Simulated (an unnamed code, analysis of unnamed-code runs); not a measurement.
# V_Re-H in monolayer ReSe2: energy, spin and levels

We look for the structure, spin, formation energy and gap states of neutral V_Re-H in monolayer ReSe2. Model: a cell of 48 host atoms with 1 Re taken out and 1 H put in.

Method: plane-wave PAW DFT, PBEsol and LDA; supercells relaxed in a periodic cell with vacuum, the primitive cell and the final single points with the Coulomb interaction cut along the normal, in the unnamed code.

Most raw output is cut from this account.

## Step 1: Starting point

The cell holds 48 atoms: 15 Re, 32 Se and 1 H. Its edges and angles: a = 13.508 Å, b = 13.127 Å, c = 34.000 Å, α = 90.0°, β = 90.0°, γ = 119.7°. It derives from ReSe2 (ReSe2 monolayer (from P-1)), repeated 2×2×1. Vacuum lies along c. Nearest the centre at fractional (0.304, 0.528, 0.499): H48 at 0.85 Å, Se6 at 2.45 Å, Se20 at 2.47 Å, Se23 at 2.49 Å, Se21 at 2.53 Å, Se8 at 2.54 Å, Se5 at 2.56 Å, Re2 at 2.89 Å.

Structure file:

```xyz
48
Lattice="13.5075 -0.0496 0.0000 -6.4668 11.4240 0.0000 0.0000 0.0000 34.0000" Properties=species:S:1:pos:R:3
Re    0.0736    0.0152   17.0210
Re    2.0436    3.4665   16.9790
Re    4.8550    3.1479   17.0647
Re    4.0160    0.3090   16.9353
Se   -1.2419    5.0613   15.5787
Se    0.1258    4.1324   18.4213
Se    3.4753    4.0854   18.8832
Se    2.1623    5.0835   15.1168
Se    5.4106    1.2785   18.6708
Se    3.4604    2.1784   15.3292
Se    0.1206    2.2453   15.7579
Se    1.9967    1.2364   18.2421
Re   -3.1598    5.7272   17.0210
Re   -1.1898    9.1785   16.9790
Re    1.6216    8.8599   17.0647
Se   -4.4753   10.7733   15.5787
Se   -3.1077    9.8444   18.4213
Se    0.2419    9.7974   18.8832
Se   -1.0711   10.7955   15.1168
Se    2.1772    6.9905   18.6708
Se    0.2270    7.8904   15.3292
Se   -3.1128    7.9573   15.7579
Se   -1.2367    6.9484   18.2421
Re    6.8274   -0.0096   17.0210
Re    8.7974    3.4417   16.9790
Re   11.6088    3.1231   17.0647
Re   10.7697    0.2842   16.9353
Se    5.5118    5.0365   15.5787
Se    6.8795    4.1076   18.4213
Se   10.2291    4.0606   18.8832
Se    8.9160    5.0587   15.1168
Se   12.1644    1.2537   18.6708
Se   10.2141    2.1536   15.3292
Se    6.8743    2.2205   15.7579
Se    8.7504    1.2116   18.2421
Re    3.5939    5.7024   17.0210
Re    5.5640    9.1537   16.9790
Re    8.3754    8.8351   17.0647
Re    7.5363    5.9962   16.9353
Se    2.2784   10.7485   15.5787
Se    3.6461    9.8196   18.4213
Se    6.9956    9.7726   18.8832
Se    5.6826   10.7707   15.1168
Se    8.9310    6.9657   18.6708
Se    6.9807    7.8656   15.3292
Se    3.6409    7.9325   15.7579
Se    5.5170    6.9236   18.2421
H     1.1501    5.6810   16.3385
```

The cell's shortest repeat is 13.1 Å.

## Step 2: The perfect sheet

One layer is cut from the bulk crystal and relaxed, atoms and in-plane cell, with the Coulomb interaction cut along the normal so that the layer doesn't feel its images.

File cell/input.yaml:

```yaml
crystal:
  lattice:
    - [6.7196, 0.0, 0.0]
    - [-3.195833, 5.782084, 0.0]
    - [0.0, 0.0, 27.551718]
  atoms:
    - { symbol: Re, position: [0.0, 0.0, 0.5014607] }
    - { symbol: Re, position: [0.6065754, 0.6121727, 0.4985393] }
    - { symbol: Re, position: [0.9994226, 0.5566177, 0.5013216] }
    - { symbol: Re, position: [0.6071528, 0.055555, 0.4986784] }
    - { symbol: Se, position: [0.2238862, 0.892599, 0.4515657] }
    - { symbol: Se, position: [0.3826892, 0.7195737, 0.5484343] }
    - { symbol: Se, position: [0.8866289, 0.7179867, 0.56427] }
    - { symbol: Se, position: [0.7199465, 0.894186, 0.43573] }
    - { symbol: Se, position: [0.8844654, 0.2221964, 0.5644555] }
    - { symbol: Se, position: [0.72211, 0.3899763, 0.4355445] }
    - { symbol: Se, position: [0.2238862, 0.392599, 0.4515657] }
    - { symbol: Se, position: [0.3826892, 0.2195737, 0.5484343] }
  periodic: [true, true, false]
basis:
  ecutwfc: 420
  xc_grid: 2
hamiltonian:
  xc: pbesol
  pseudopotentials: { kind: paw, paw: { folder: soft_1 }, xc_functional: pbe }
kpoints:
  mp_grid: { grid: [6, 6, 1] }
scf:
  occupations: { method: fermi_dirac, width: 0.02 }
  max_iter: 80
relax:
  f_tol: 0.005
  max_steps: 60
  cell: {}
output:
  forces: true
checkpoint:
  write: "../cell.run"
  compress: false
  write_wavefunctions: false
  write_every: 100000
```

The run is started by

```console
$ dft run input.yaml --threads 32 --pin off --max-ram 84787MiB --backend cuda --events-out ev --progress --plain --runs-dir out --max-vram 78GiB
```

The job ended after 10 s (1 × NVIDIA GB200 with 32 threads of Arm Neoverse V2, shared host; peak memory 1.3 GiB; 1.9 min of CPU time).

The in-plane vectors went from 6.720 and 6.607 Å, as in the bulk, to 6.754 and 6.564 Å; the layer is 3.77 Å thick between its outer atoms.

## Step 3: Does the sheet stay flat and symmetric?

The defect-free supercell is relaxed from atoms displaced by 0.08 Å at random. A buckling or a charge-density wave of the sheet itself would otherwise be counted to the defect.

File pristine.relax/input.yaml:

```yaml
crystal:
  lattice:
    - [13.5075004373, -0.0496066982, 0.0]
    - [-6.4668351898, 11.4240146966, 0.0]
    - [0.0, 0.0, 16.0]
  atoms:
    - { symbol: Re, position: [0.0060989487, 0.0013579216, 0.5013115703] }
    - { symbol: Re, position: [0.2971887513, 0.3047284284, 0.4986884297] }
    - { symbol: Re, position: [0.4923804122, 0.2776915722, 0.5040429623] }
    - { symbol: Re, position: [0.3109072878, 0.0283947778, 0.4959570377] }
[... 38 atom lines left out ...]
    - { symbol: Se, position: [0.9293918672, 0.8594801534, 0.6176982995] }
    - { symbol: Se, position: [0.8738958328, 0.9466061966, 0.3823017005] }
    - { symbol: Se, position: [0.955089361, 0.6138874673, 0.6044221139] }
    - { symbol: Se, position: [0.848198339, 0.6921988827, 0.3955778861] }
    - { symbol: Se, position: [0.6032368154, 0.6969883575, 0.4223673567] }
    - { symbol: Se, position: [0.7000508846, 0.6090979925, 0.5776326433] }
basis:
  ecutwfc: 420
  xc_grid: 2
hamiltonian:
  xc: pbesol
  pseudopotentials: { kind: paw, paw: { folder: soft_1 }, xc_functional: pbe }
kpoints:
  mp_grid: { grid: [2, 2, 1] }
scf:
  occupations: { method: fermi_dirac, width: 0.01 }
  max_iter: 80
output:
  forces: true
relax:
  f_tol: 0.015
  max_steps: 100
  random_displacement: { amplitude: 0.08, seed: 4760 }
```

Run time: 7.1 s. Hardware: 1 × NVIDIA GB200 with 32 threads; peak memory 1.6 GiB; 26 s of CPU time.

At a 2×2×1 Γ-centred mesh the symmetric supercell lies within 1 meV an atom of the primitive cell's dense mesh.

It returns to the energy of the symmetric cell, so the symmetric sheet is kept as the host.

## Step 4: Band edges against the vacuum level

With the interaction cut along the normal, the potential far from the sheet is the zero of energy, so band edges and defect states of different cells share one scale, as long as a cell has no dipole along the normal.

File host/input.yaml:

```yaml
crystal:
  lattice:
    - [6.7537502187, -0.0248033491, 0.0]
    - [-3.2334175949, 5.7120073483, 0.0]
    - [0.0, 0.0, 34.0]
  atoms:
    - { symbol: Re, position: [0.0121978974, 0.0027158432, 0.5006172096] }
    - { symbol: Re, position: [0.5943775026, 0.6094568568, 0.4993827904] }
    - { symbol: Re, position: [0.9847608244, 0.5553831443, 0.5019025705] }
    - { symbol: Re, position: [0.6218145756, 0.0567895557, 0.4980974295] }
    - { symbol: Se, position: [0.2408311998, 0.8871237696, 0.4581967153] }
    - { symbol: Se, position: [0.3657442002, 0.7250489304, 0.5418032847] }
    - { symbol: Se, position: [0.8587837344, 0.7189603067, 0.5553874351] }
    - { symbol: Se, position: [0.7477916656, 0.8932123933, 0.4446125649] }
    - { symbol: Se, position: [0.910178722, 0.2277749347, 0.5491398183] }
    - { symbol: Se, position: [0.696396678, 0.3843977653, 0.4508601817] }
    - { symbol: Se, position: [0.2064736309, 0.3939767151, 0.4634669914] }
    - { symbol: Se, position: [0.4001017691, 0.2181959849, 0.5365330086] }
  periodic: [true, true, false]
basis:
  ecutwfc: 420
  xc_grid: 2
hamiltonian:
  xc: pbesol
  pseudopotentials: { kind: paw, paw: { folder: soft_1 }, xc_functional: pbe }
kpoints:
  mp_grid: { grid: [4, 4, 1] }
  band_path: { path: [VBM, CBM], npoints: 1 }
scf:
  occupations: { method: fixed }
  max_iter: 80
output:
  forces: true
  eigenvalues: true
  write_potential: true
  volumetric_format: npy
```

Wall time 7.3 s (1 × NVIDIA GB200 with 32 threads); peak memory 2 GiB; 45 s of CPU time.

No search for the edges ended, so they are those of this mesh alone, and the true gap can be smaller. The valence top lies 5.14 eV and the conduction bottom 3.84 eV below the vacuum level: a gap of 1.30 eV.

## Step 5: Relaxing the neutral defect

Atoms start from random displacements, so no symmetry is imposed. The relaxation runs in a plain periodic cell, 18 Å high against 34 Å with the cut-off, with 14 Å between the perfect sheet and its image; that is cheaper, but a defect with a dipole feels the field of its images there. Several total moments are run in turn (0 without spin polarisation, the others held), because an open shell can settle in more than one spin state.

File q0.relax/input.yaml:

```yaml
crystal:
  lattice:
    - [13.50750044, -0.0496067, 0.0]
    - [-6.46683519, 11.4240147, 0.0]
    - [0.0, 0.0, 18.0]
  atoms:
    - { symbol: Re, position: [0.00609895, 0.00135792, 0.50116584] }
    - { symbol: Re, position: [0.29718875, 0.30472843, 0.49883416] }
    - { symbol: Re, position: [0.49238041, 0.27769157, 0.50359374] }
    - { symbol: Re, position: [0.31090729, 0.02839478, 0.49640626] }
    - { symbol: Se, position: [0.1204156, 0.44356188, 0.42103824] }
    - { symbol: Se, position: [0.1828721, 0.36252447, 0.57896176] }
    - { symbol: Se, position: [0.42939187, 0.35948015, 0.60462071] }
    - { symbol: Se, position: [0.37389583, 0.4466062, 0.39537929] }
[... 36 atom lines left out ...]
    - { symbol: Se, position: [0.84819834, 0.69219888, 0.40718034] }
    - { symbol: Se, position: [0.60323682, 0.69698836, 0.43099321] }
    - { symbol: Se, position: [0.70005088, 0.60909799, 0.56900679] }
    - { symbol: H, position: [0.323904, 0.498696, 0.46324978] }
basis:
  ecutwfc: 420
  xc_grid: 2
hamiltonian:
  xc: pbesol
  pseudopotentials: { kind: paw, paw: { folder: soft_1 }, xc_functional: pbe }
kpoints:
  mp_grid: { grid: [2, 2, 1] }
scf:
  occupations: { method: fixed }
  max_iter: 80
output:
  forces: true
relax:
  f_tol: 0.03
  max_steps: 80
  random_displacement: { amplitude: 0.08, seed: 4710 }
```

Wall time 22 s (1 × NVIDIA GB200 with 32 threads); peak memory 1.7 GiB.

In the next tables energies count from the displaced start, and moves from the positions in the input.

The steps of the relaxation:

```tsv
step	energy less that of the first step (eV)	largest force component (eV/Å)
1	0.0000	3.4620
2	-2.2973	1.7930
3	-3.0068	0.6325
4	-3.1573	0.3277
5	-3.2302	0.1165
6	-3.2596	0.1341
7	-3.2731	0.0819
8	-3.2907	0.1453
9	-3.3268	0.3592
10	-3.4168	0.5250
11	-3.5428	0.5082
12	-3.6566	0.3665
13	-3.6993	0.2329
14	-3.7091	0.2971
15	-3.6990	0.3922
16	-3.7129	0.1708
17	-3.7169	0.0238
18	-3.7169	0.0236
```

Relaxation step 15 was tried and not accepted.

The atoms that moved most (Å, from the sites as typed, ahead of the random displacement, the mean shift of all atoms taken out):

```tsv
atom	dx	dy	dz	length
H48	-1.364	-0.114	-0.474	1.449
Se5	-0.243	-0.094	-0.296	0.395
Se8	-0.068	0.071	0.177	0.202
Se21	0.187	0.009	0.053	0.195
Se20	-0.057	0.031	-0.162	0.174
Se6	0.023	0.099	-0.124	0.160
Se23	0.024	-0.118	-0.020	0.122
Re15	0.046	0.106	-0.011	0.116
```

Neighbours of the ideal centre at the end:

```tsv
atom	distance (Å)
H48	1.489
Se6	2.283
Se20	2.338
Se8	2.343
Se23	2.426
Se21	2.484
Re36	2.917
Re2	2.918
Se5	2.938
```

Among the bonds that opened: Se8–H48 1.70 to 2.41 Å.

Among the atoms that came to bonding distance: Se5–H48 1.52 Å (from 2.59).

All neutral relaxations:

```tsv
moment (μB)	filling	outcome	structures computed	largest displacement from the input (Å)	added thickness (Å)	time
0	fixed	converged	18	1.45	0.07	22 s
2	smeared	converged	18	1.40	0.07	57 s
```

With the common shift of the atoms taken out, the largest displacement is 1.45 Å, and the sheet with its defect is 0.07 Å thicker than the perfect one.

## Step 6: Energies and states on the vacuum scale

Single points with the cut-off give energies without the images along the normal, and levels against the vacuum; the images in the plane remain.

The cell differs from the one that the last finished run ended in (c 18.000 → 34.000 Å).

File q0.point.pbesol/input.yaml:

```yaml
crystal:
  lattice:
    - [13.50750044, -0.0496067, 0.0]
    - [-6.46683519, 11.4240147, 0.0]
    - [0.0, 0.0, 34.0]
  atoms:
    - { symbol: Re, position: [0.00986902, 0.00244815, 0.50106862] }
    - { symbol: Re, position: [0.29733712, 0.30252591, 0.5019264] }
[... 3 atom lines left out ...]
    - { symbol: Se, position: [0.18898151, 0.37209499, 0.53813019] }
[... 1 atom line left out ...]
    - { symbol: Se, position: [0.37208602, 0.45364496, 0.44978661] }
[... 11 atom lines left out ...]
    - { symbol: Se, position: [0.45241007, 0.61743029, 0.54434947] }
    - { symbol: Se, position: [0.3627058, 0.69390352, 0.45239574] }
[... 1 atom line left out ...]
    - { symbol: Se, position: [0.19711098, 0.59958627, 0.53591818] }
[... 24 atom lines left out ...]
    - { symbol: H, position: [0.21817289, 0.48910067, 0.46656655] }
  periodic: [true, true, false]
basis:
  ecutwfc: 420
  xc_grid: 2
hamiltonian:
  xc: pbesol
  pseudopotentials: { kind: paw, paw: { folder: soft_1 }, xc_functional: pbe }
kpoints:
  mp_grid: { grid: [2, 2, 1] }
scf:
  occupations: { method: fixed }
  max_iter: 80
output:
  forces: true
  eigenvalues: true
  eigenstates: { localisation: true }
  populations: true
checkpoint:
  write: "../q0.point.pbesol.run"
  compress: false
  write_wavefunctions: false
  write_every: 100000
```

Run time: 12 s. Hardware: 1 × NVIDIA GB200 with 32 threads; peak memory 7 GiB.

With the cut-off the largest force on the relaxed structure is 0.026 eV/Å, so the structure stays at rest.

From eigenstates.tsv, first k-point; energies on the run's zero. The participation number counts the atoms that a state is spread over, of 48; bands count from 0.

```tsv
spin	band	energy (eV)	occupation	participation	largest share on	share
both	363	-5.594	2.00	28.5	Re4	0.09
both	364	-5.542	2.00	25.5	Se23	0.10
both	365	-5.465	2.00	27.0	Se6	0.10
both	366	-5.333	2.00	28.0	Re3	0.08
both	367	-5.287	2.00	26.4	Re27	0.10
both	368	-5.078	2.00	11.9	Re2	0.20
both	369	-4.463	0.00	11.1	Re36	0.16
both	370	-4.307	0.00	11.5	Se20	0.19
both	371	-3.887	0.00	10.2	Re2	0.23
both	372	-3.835	0.00	20.7	Re27	0.10
both	373	-3.723	0.00	21.2	Re39	0.11
```

Under PBEsol at the first k-point of a 2×2×1 Γ-centred mesh, the highest filled state is spread over 12 of 48 atoms, and the lowest empty one, 0.61 eV above it, is spread over 11 of 48 atoms.

Formation energy from total energies, with Re (hcp) and H (H2 molecule) as references:

```tsv
total moment (μB)	formation energy (eV)
0	2.88
2	3.26
```

At the limits that the elements set: 2.88 eV (Re-rich) and 1.67 eV (Se-rich); other compounds of these elements are not counted.

Levels in the gap that spread over about a quarter of the atoms at most (wider ones, and those within about 0.1 eV of an edge, are left out):

```tsv
spin	occupation	above the perfect sheet's valence top (eV)	atoms it spreads over
both	0.00	0.68	11.1
both	0.00	0.84	11.5
```

## Step 7: The same structures under LDA

LDA on the structures relaxed with PBEsol shows how much of the energy belongs to the functional at a fixed structure; lattice and atoms are not at rest under it.

q0.point.lda/input.yaml, as its differences from q0.point.pbesol/input.yaml of step 6:

```diff
@@ -24,3 +24,3 @@
 hamiltonian:
-  xc: pbesol
+  xc: lda
   pseudopotentials: { kind: paw, paw: { folder: soft_1 }, xc_functional: pbe }
@@ -34,6 +34,4 @@
   eigenvalues: true
-  eigenstates: { localisation: true }
-  populations: true
 checkpoint:
-  write: "../q0.point.pbesol.run"
+  write: "../q0.point.lda.run"
   compress: false
```

Run time: 8.6 s. Hardware: 1 × NVIDIA GB200 with 32 threads; peak memory 2.2 GiB.

Formation energy from total energies, with Re (hcp) and H (H2 molecule) as references:

```tsv
total moment (μB)	formation energy (eV)
0	2.80
2	3.21
```

At the limits that the elements set: 2.80 eV (Re-rich) and 1.65 eV (Se-rich); other compounds of these elements are not counted.

Against PBEsol the formation energy goes from 2.88 to 2.80 eV.

## Step 8: Outcome

```json
{
  "valence top of the perfect sheet below vacuum": "5.14 eV",
  "gap of the perfect sheet (PBEsol), on this mesh alone": "1.30 eV",
  "largest displacement, common shift taken out": "1.45 Å",
  "atoms nearest to the centre": "H 1.49, Se 2.28, Se 2.34, Se 2.34, Se 2.43, Se 2.48 Å",
  "formation energy, elements as references (PBEsol)": "2.88 eV",
  "formation energy, elements as references (LDA)": "2.80 eV",
  "moment of the lowest state among those obtained": "0 μB",
  "levels over 0.1 eV inside the gap, on about a quarter of the atoms or fewer": "2"
}
```

What this shows: Under PBEsol the neutral defect costs 2.88 eV against the perfect sheet and the elements' reference phases, lowest with the moment held at 0 μB; the state with 2 μB lies 0.37 eV higher. 2 localised Kohn–Sham levels lie inside the gap, counting those on about a quarter of the atoms or fewer and clear of the band edges; the lowest empty one is 0.62 eV below the conduction bottom. Across PBEsol and LDA the formation energy spans 0.09 eV on one structure. Keep in mind: the images lie 13.1 Å apart in the plane; semilocal functionals make the gap too small and spread bound carriers; Kohn–Sham levels are not transition levels, and excitons, strong in sheets, are left out; spin–orbit coupling, which matters for the heavy atoms here, is left out; a free-standing sheet, no substrate.

[Logs are printed without paths, hosts, clocks, repeated set-up lines and the standing remarks that a program may print on its own settings, such as how far it seeks lower states.]

[Hosts, paths, dates, database ids (printed as entryN), source tags and the programs' standing remarks are cut or masked in the printed files.]

[Maps of the electrostatic potential energy from the unnamed code leave out the sawtooth potential of an applied field or a dipole correction, so their vacuum need not be flat.]
